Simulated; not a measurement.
**How EuPPt3 absorbs and reflects light**

What colour and refractive index does EuPPt3 have at this level of theory?

Calculated with an electronic-structure code; DFT, PBE, plane-wave PAW, default files, scalar-relativistic, independent-particle optical response without local fields.

## 1. The structure

The structure is tetragonal, space group P4/nmm (No. 129). The conventional cell has a = 5.745 Å, b = 5.745 Å, c = 5.421 Å, α = 90.00°, β = 90.00°, γ = 90.00°. Pt has 2 P at 2.36 Å nearest. Nearest to Pt lie 1 P at 2.30 Å and 4 Pt at 2.80 Å and 4 Eu at 2.98 Å. Eu has 4 Pt at 2.98 Å and 4 P at 3.25 Å nearest. Nearest to P lie 6 Pt at 2.30 to 3.12 Å and 4 Eu at 3.25 Å. Farther neighbours are not listed.

## 2. Ground state and bands

First the ground state: is it a metal or has it a gap?

This step: DFT, PBE, plane-wave PAW, default files, scalar-relativistic, ground state.

File input.yaml:

```yaml
crystal:
  lattice:
    - [5.74507, 0.0, 0.0]
    - [0.0, 5.74507, 0.0]
    - [0.0, 0.0, 5.42138]
  atoms:
    - { symbol: Pt, position: [0.75, 0.25, 0.5] }
    - { symbol: Pt, position: [0.75, 0.75, 0.5] }
    - { symbol: Pt, position: [0.25, 0.75, 0.5] }
    - { symbol: Pt, position: [0.25, 0.25, 0.5] }
    - { symbol: Pt, position: [0.5, 0.0, 0.8549] }
    - { symbol: Pt, position: [0.0, 0.5, 0.1451] }
    - { symbol: Eu, position: [0.5, 0.5, 0.0], spin: 7.0 }
    - { symbol: Eu, position: [0.0, 0.0, 0.0], spin: 7.0 }
    - { symbol: P, position: [0.5, 0.0, 0.2789] }
    - { symbol: P, position: [0.0, 0.5, 0.7211] }
magnetization:
  spin_polarized: true
kpoints:
  mp_grid: { grid: [4, 4, 4] }
  band_path:
    path:
      - [[0.0, 0.0, 0.0], [0.0, 0.5, 0.0], [0.5, 0.5, 0.0], [0.0, 0.0, 0.0], [0.0, 0.0, 0.5], [0.0, 0.5, 0.5], [0.5, 0.5, 0.5], [0.0, 0.0, 0.5]]
      - [[0.0, 0.5, 0.0], [0.0, 0.5, 0.5]]
      - [[0.5, 0.5, 0.0], [0.5, 0.5, 0.5]]
    npoints: 6
scf:
  occupations: { method: fermi_dirac, width: 0.05 }
  n_extra_bands: 21
hamiltonian:
  xc: pbe
  pseudopotentials: { kind: paw }
output:
  forces: true
  stress: true
  populations: true
  write_bands: true
```

Launch:

```bash
dft run input.yaml --threads 4 --pin off --max-ram 8192MiB --backend cpu --events-out ev --progress --plain --runs-dir out
```

Numbers of over 12 decimals in the logs are rounded to 6 here.

Log:

```text
Warning: the band count 97 (scf.n_extra_bands) hosts the net moment |M| = 14.0000 μB (N_el = 152) but caps the reachable moment at 2·n_bands − N_el = 42.0000 μB, below the 100 bands that the automatic rule leaves for it — a moment growing past the seed, or the majority channel's smearing tail, pins there with fewer empty majority states than that count leaves; raise or omit scf.n_extra_bands unless the cap is intended
Eu: projections on atomic orbitals take those of the free atom [Kr 4d10] 4f7 5s2 5p6 5d0 6s2, of charge +0.00 (hamiltonian.pseudopotentials.projection_atoms); the dataset's partial waves leave at most 1.0e-3 of an orbital's norm unspanned inside its sphere
scf.n_extra_bands = 21 over 76 filled bands (N_el = 152.0): the run solves 97 bands
Engine: dft, x86_64-unknown-linux-gnu
Pseudopotentials: kind: paw
Pseudopotential: Pt, paw, valence charge 18, recommended cutoff 420 eV (normal), Pt.paw
Pseudopotential: Eu, paw, valence charge 17, recommended cutoff 420 eV (normal), Eu.paw
Pseudopotential: P, paw, valence charge 5, recommended cutoff 420 eV (normal), P.paw
Functional definition: PBE
  parameter kappa = 0.804
  parameter beta = 0.066725
  exchange = pbe_x(kappa = kappa, mu = beta*pi^2/3)
  correlation = pbe_c(beta = beta)
Crystal: 10 atoms, lattice volume = 178.937 Å³
Basis set: ecut = 420 eV, 3543 PW (Γ), exchange–correlation on 80×80×80 points (8 copies of the dense FFT grid, shifted against one another)
Bands: 97, of which v1, the nominal top of the filled ones, is band 76 counted from 1 (75 counted from 0)
Symmetry: 16 space group operations
Space group: P4/nmm (ITA 129), of the structure as read, at distance tolerance 5.6e-5 Å
Magnetic group: BNS 129.411 (UNI 1071), of the structure as read, at distance tolerance 5.6e-5 Å
k-points: 18 of 64
Non-local potential: Pt, projectors of the file, l = 0: 3, l = 1: 2, l = 2: 2, l = 3: 1
Non-local potential: Eu, projectors of the file, l = 0: 3, l = 1: 2, l = 2: 2, l = 3: 3
Non-local potential: P, projectors of the file, l = 0: 2, l = 1: 2, l = 2: 2
PAW form: soft (Blöchl's): semilocal exchange-correlation on the pseudo side does not see the compensation charge
PAW one-centre angular grid: Pt, 590 points (default); XC on 64 Gauss nodes
PAW one-centre angular grid: Eu, 590 points (default); XC on 64 Gauss nodes
PAW one-centre angular grid: P, 110 points (default); XC on 64 Gauss nodes
Initial density: superposition of atomic densities (chi_scale 0.1, normalization cell)
Starting moments: Σ|m| = 14 μB on 2 of 10 sites
Initial wavefunctions: pseudopotential atomic-orbital guess
Functional: x = pbe(κ = 0.804, μ = 0.219515), c = pbe(β = 0.066725)
SCF iter   1: F=—  HF=-94194.510003 eV  |F-HF|=—  |Δ(HF+E_count)|=         —  Δρ=5.78e-2 (↑5.78e-2 ↓4.96e-2)  dr2=2.93e1  dr2_m=6.21e-1  M=13.410 μB ∫|m|=14.069 μB  β_m=0.30  ethr=3.10e-3  ⟨swp⟩=6.1  Hψ=12605  notcnv=0  defer=8
Mixer restart at iter 1: flushing history
preconditioner: auto → Kerker (q_TF=auto, 2.655 Å⁻¹)  [metal: Δε(μ)=0.003 eV  Ē_g=8.827 eV  σ=0.050 eV  W_gap=0.02  n_scr=56 (ndim 8)  ℏωp=27.8 eV  f_vac=0.000  D(μ)=14.58/eV (n_scr^D=170)]
spin=Collinear: Kerker preconditioning applied to the charge; magnetization (m = ρ↑ − ρ↓) channel mixes plain (no charge-response kernel on spin).
SCF iter   2: F=—  HF=-94191.711444 eV  |F-HF|=—  |Δ(HF+E_count)|=    2.80e0  Δρ=2.91e-2 (↑2.91e-2 ↓2.50e-2)  dr2=6.37e0  dr2_m=2.20e-1  M=13.282 μB ∫|m|=13.905 μB  β_m=0.42  ethr=3.10e-3  ⟨swp⟩=2.9  Hψ=6128  notcnv=0  defer=189
SCF iter   3: F=—  HF=-94191.284652 eV  |F-HF|=—  |Δ(HF+E_count)|=   4.27e-1  Δρ=1.15e-2 (↑1.15e-2 ↓7.87e-3)  dr2=3.89e-1  dr2_m=6.16e-2  M=13.220 μB ∫|m|=13.816 μB  β_m=0.59  ethr=3.10e-3  ⟨swp⟩=2.4  Hψ=5527  notcnv=0  defer=207
SCF iter   4: F=—  HF=-94191.518574 eV  |F-HF|=—  |Δ(HF+E_count)|=   2.34e-1  Δρ=3.52e-3 (↑3.52e-3 ↓2.25e-3)  dr2=6.50e-2  dr2_m=3.36e-3  M=13.241 μB ∫|m|=13.822 μB  β_m=0.65  ethr=2.56e-4  ⟨swp⟩=3.5  Hψ=6546  notcnv=0  defer=255
SCF iter   5: F=—  HF=-94191.561373 eV  |F-HF|=—  |Δ(HF+E_count)|=   4.28e-2  Δρ=3.32e-3 (↑3.32e-3 ↓1.02e-3)  dr2=4.79e-2  dr2_m=3.03e-3  M=13.305 μB ∫|m|=13.865 μB  β_m=0.77  ethr=4.28e-5  ⟨swp⟩=2.4  Hψ=6087  notcnv=0  defer=255
SCF iter   6: F=—  HF=-94191.579002 eV  |F-HF|=—  |Δ(HF+E_count)|=   1.76e-2  Δρ=1.22e-3 (↑1.22e-3 ↓8.55e-4)  dr2=1.89e-2  dr2_m=1.41e-4  M=13.341 μB ∫|m|=13.883 μB  β_m=0.77  ethr=3.15e-5  ⟨swp⟩=2.9  Hψ=6062  notcnv=0  defer=255
SCF iter   7: F=—  HF=-94191.576202 eV  |F-HF|=—  |Δ(HF+E_count)|=   2.80e-3  Δρ=4.59e-4 (↑4.59e-4 ↓4.08e-4)  dr2=2.73e-3  dr2_m=3.38e-5  M=13.353 μB ∫|m|=13.885 μB  β_m=0.89  ethr=1.24e-5  ⟨swp⟩=2.5  Hψ=6022  notcnv=0  defer=255
SCF iter   8: F=—  HF=-94191.576216 eV  |F-HF|=—  |Δ(HF+E_count)|=   1.44e-5  Δρ=2.79e-4 (↑2.79e-4 ↓1.64e-4)  dr2=3.07e-4  dr2_m=2.04e-5  M=13.340 μB ∫|m|=13.872 μB  β_m=0.94  ethr=1.79e-6  ⟨swp⟩=2.2  Hψ=4624  notcnv=0  defer=256
SCF iter   9: F=—  HF=-94191.576617 eV  |F-HF|=—  |Δ(HF+E_count)|=   4.01e-4  Δρ=8.32e-5 (↑8.32e-5 ↓4.73e-5)  dr2=2.95e-5  dr2_m=1.98e-6  M=13.332 μB ∫|m|=13.866 μB  β_m=0.97  ethr=2.02e-7  ⟨swp⟩=2.0  Hψ=5683  notcnv=0  defer=254
SCF iter  10: F=—  HF=-94191.576316 eV  |F-HF|=—  |Δ(HF+E_count)|=   3.01e-4  Δρ=2.35e-5 (↑2.35e-5 ↓1.47e-5)  dr2=3.95e-6  dr2_m=1.36e-7  M=13.330 μB ∫|m|=13.863 μB  β_m=0.99  ethr=1.94e-8  ⟨swp⟩=2.1  Hψ=5427  notcnv=0  defer=254
SCF iter  11: F=—  HF=-94191.576315 eV  |F-HF|=—  |Δ(HF+E_count)|=   5.17e-7  Δρ=5.60e-6 (↑5.60e-6 ↓4.18e-6)  dr2=2.44e-7  dr2_m=5.89e-9  M=13.329 μB ∫|m|=13.863 μB  β_m=0.99  ethr=2.60e-9  ⟨swp⟩=2.0  Hψ=5434  notcnv=0  defer=254
SCF iter  12: F=—  HF=-94191.576315 eV  |F-HF|=—  |Δ(HF+E_count)|=   1.38e-8  Δρ=4.67e-6 (↑4.67e-6 ↓1.27e-6)  dr2=6.18e-8  dr2_m=7.93e-9  M=13.330 μB ∫|m|=13.863 μB  β_m=1.00  ethr=1.61e-10  ⟨swp⟩=2.0  Hψ=5496  notcnv=0  defer=254
SCF iter  13: F=-94191.576315 eV  HF=-94191.576315 eV  |F-HF|=8.85e-8  |Δ(HF+E_count)|=   2.38e-8  Δρ=5.70e-6 (↑5.70e-6 ↓8.83e-7)  dr2=7.55e-8  dr2_m=1.32e-8  M=13.330 μB ∫|m|=13.863 μB  ethr=4.06e-11  ⟨swp⟩=11.2  Hψ=17305  notcnv=0
SCF 1 converged in 13 iterations: F = -94191.576315 eV  dr2 = 7.55e-8
  greatest PAW one-centre occupation: 1.000 electrons in one spin orbital (limit 2), on the Pt atom at site 5 (counted from 0), in its partial waves of l = 0
NSCF: frozen V_eff on 57 k-points
SCF converged after 13 iterations
Magnetization: 13.3297 μB (82.6648 up, 69.3352 down)
Absolute magnetization: 13.8651 μB (∫|ρ↑−ρ↓|, with the PAW one-centre terms)
Spin contamination: 0.2663 ħ² per cell (⟨S²⟩ above its minimum at these occupations)
Per-site moments (μB) at R_I (Å): [(-0.028338, 0.972882), (-0.028338, 0.972882), (-0.028338, 0.972882), (-0.028338, 0.972882), (-0.041545, 0.948199362), (-0.041545, 0.948199), (6.581503, 1.228548), (6.581503, 1.228548), (-0.021657, 0.948199362), (-0.021657, 0.948199)]
Free energy (F): -94191.576315 eV
Harris-Foulkes:  -94191.576315 eV  (|F-HF|=8.85e-8)
Internal energy: -94191.494870 eV  (E = F + TS)
E sigma→0 (E₀):  -94191.535593 eV
Entropy (-TS):   -0.081445 eV (-8.145 meV/atom)
Fermi energy:    18.048248 eV
--- Per-component energies (eV) ---
  E_band       = -1044.235201
  E_kinetic    = 4704.068957
  E_local      = -14853.637412  (includes V_loc(G=0)·N_el)
  E_nonlocal   = 2185.323428
  E_hartree    = 5731.631277
  E_xc         = -2064.952289
  E_vxc        = -2366.314794  (∫ρ·V_xc dr)
  E_paw        = -70627.549206  (= ΣΔE_a)
  E_vpaw       = -2176.935917  (= ΣTr[D̂ρ^β])
  E_aug_tail   = 0.001236  (compensation charges beyond the density's cutoff)
  E_ewald      = -19266.380861
  E_smearing   = -0.081445  (= −TS)
  E_closure    = 0.000000  (closes the sum)
  Σ components = -94191.576315   (vs F -94191.576315, Δ=0.00e0)
--- Forces (eV/Å), atoms counted from 1 ---
  atom   1  Pt     0.00000000    -0.00000000     0.00000000
  atom   2  Pt    -0.00000000    -0.00000000     0.00000000
  atom   3  Pt     0.00000000    -0.00000000    -0.00000000
  atom   4  Pt     0.00000000    -0.00000000    -0.00000000
  atom   5  Pt    -0.00000000     0.00000000     0.91612785
  atom   6  Pt     0.00000000     0.00000000    -0.91612785
  atom   7  Eu     0.00000000     0.00000000    -0.00000000
  atom   8  Eu    -0.00000000     0.00000000     0.00000000
  atom   9  P      0.00000000     0.00000000    -1.30839665
  atom  10  P     -0.00000000     0.00000000     1.30839665
  max |Σ_I F_I| component: 2.22e-16 eV/Å
--- Stress (GPa, compression-positive) ---
        5.259817       0.000000       0.000000
        0.000000       5.259817       0.000000
        0.000000       0.000000       4.125678
  P = ⅓ Tr σ = 4.8818 GPa (48.818 kbar)
--- Band table (eV; the first three rows and the last of 36) ---
  k-point 0 ↑: bands = [... 72 lower, 17.7175, 17.7260, 17.7627, 17.7717, 17.7740, 17.7759, 17.8302, 17.8302, ... 17 higher]
  k-point 1 ↑: bands = [... 72 lower, 17.7458, 17.7458, 17.7569, 17.7732, 17.7981, 17.8036, 17.8247, 17.8515, ... 17 higher]
  k-point 2 ↑: bands = [... 72 lower, 17.7740, 17.7859, 17.7962, 17.8145, 17.8145, 17.8424, 17.8665, 17.8665, ... 17 higher]
  k-point 17 ↓: bands = [... 72 lower, 20.6040, 20.6040, 20.7520, 20.7520, 22.0410, 22.0410, 22.1839, 22.1839, ... 17 higher]
--- Löwdin populations: 10 sites ---
  site symbol       q [e]    m [muB]
     0     Pt     17.7581    -0.0312
     1     Pt     17.7581    -0.0312
     2     Pt     17.7581    -0.0312
     3     Pt     17.7581    -0.0312
     4     Pt     17.8175    -0.0402
     5     Pt     17.8175    -0.0402
     6     Eu     17.2235     6.7906
     7     Eu     17.2235     6.7906
     8      P      4.9657    -0.0474
     9      P      4.9657    -0.0474
  spilling = 0.006278 (of n_electrons = 152.000000)
```

The job ended after 62 s (4 threads of Intel Xeon at 2.50GHz (Skylake/Cascade Lake), shared host; peak memory 1.3 GiB).

This step gave:

* free energy: -94191.5763 eV
* Fermi energy: 18.05 eV
* magnetization: 13.33 μB
* absolute magnetization: 13.87 μB
* electrons: 152
* symmetry operations: 16
* pressure: 4.882 GPa
* volume: 178.9 Å³
* gap on the path: 0 eV

There are states at the Fermi level within the smearing, so the occupations stay smeared and the carriers get a Drude term. The cell is left with a pressure of 4.9 GPa and forces up to 1.31 eV/Å, as it stands unrelaxed at this level.

Both spins together. The electronic bands at the labelled points (eV, zero at the Fermi level; # counts the bands kept):

| point | #83 | #84 | #85 | #86 | #87 | #88 | #89 | #90 |
| --- | --- | --- | --- | --- | --- | --- | --- | --- |
| Γ | -0.22 | -0.22 | -0.22 | -0.20 | -0.15 | -0.15 | 0.56 | 0.56 |
| halfway | -0.25 | -0.19 | -0.17 | -0.15 | -0.14 | -0.10 | 0.53 | 0.53 |
| X | -0.12 | -0.12 | 0.18 | 0.18 | 0.20 | 0.20 | 0.26 | 0.26 |
| halfway | -0.20 | -0.20 | -0.19 | -0.19 | -0.01 | -0.01 | 0.25 | 0.25 |
| M | -0.18 | -0.18 | -0.09 | -0.09 | -0.02 | -0.02 | 0.10 | 0.10 |
| halfway | -0.22 | -0.19 | -0.18 | -0.12 | -0.10 | -0.10 | 0.20 | 0.34 |
| Γ | -0.22 | -0.22 | -0.22 | -0.20 | -0.15 | -0.15 | 0.56 | 0.56 |
| halfway | -0.22 | -0.20 | -0.20 | -0.12 | -0.12 | -0.12 | 0.61 | 0.61 |
| Z | -0.14 | -0.14 | 0.11 | 0.16 | 0.59 | 0.87 | 0.87 | 0.87 |
| halfway | -0.21 | -0.15 | -0.14 | -0.10 | 0.45 | 0.68 | 0.83 | 0.87 |
| R | -0.19 | -0.19 | 0.37 | 0.37 | 0.52 | 0.52 | 0.73 | 0.73 |
| halfway | -0.23 | -0.23 | -0.13 | -0.13 | -0.08 | -0.08 | 0.85 | 0.85 |
| A | -0.23 | -0.23 | -0.21 | -0.21 | -0.14 | -0.14 | 1.69 | 1.69 |
| halfway | -0.22 | -0.16 | -0.15 | -0.04 | 0.18 | 0.25 | 0.54 | 0.58 |
| Z | -0.14 | -0.14 | 0.11 | 0.16 | 0.59 | 0.87 | 0.87 | 0.87 |
| jump to X | -0.12 | -0.12 | 0.18 | 0.18 | 0.20 | 0.20 | 0.26 | 0.26 |
| halfway | -0.16 | -0.16 | 0.45 | 0.45 | 0.50 | 0.50 | 0.75 | 0.75 |
| R | -0.19 | -0.19 | 0.37 | 0.37 | 0.52 | 0.52 | 0.73 | 0.73 |
| jump to M | -0.18 | -0.18 | -0.09 | -0.09 | -0.02 | -0.02 | 0.10 | 0.10 |
| halfway | -0.17 | -0.17 | 0.03 | 0.03 | 0.22 | 0.22 | 1.01 | 1.01 |
| A | -0.23 | -0.23 | -0.21 | -0.21 | -0.14 | -0.14 | 1.69 | 1.69 |

(Continued in part 2 of 2.)

[Logs are printed without paths, hosts, clocks, repeated set-up lines and the standing remarks that a program may print on its own settings, such as how far it seeks lower states.]

[Hosts, paths, dates, database ids (printed as entryN), source tags and the programs' standing remarks are cut or masked in the printed files.]
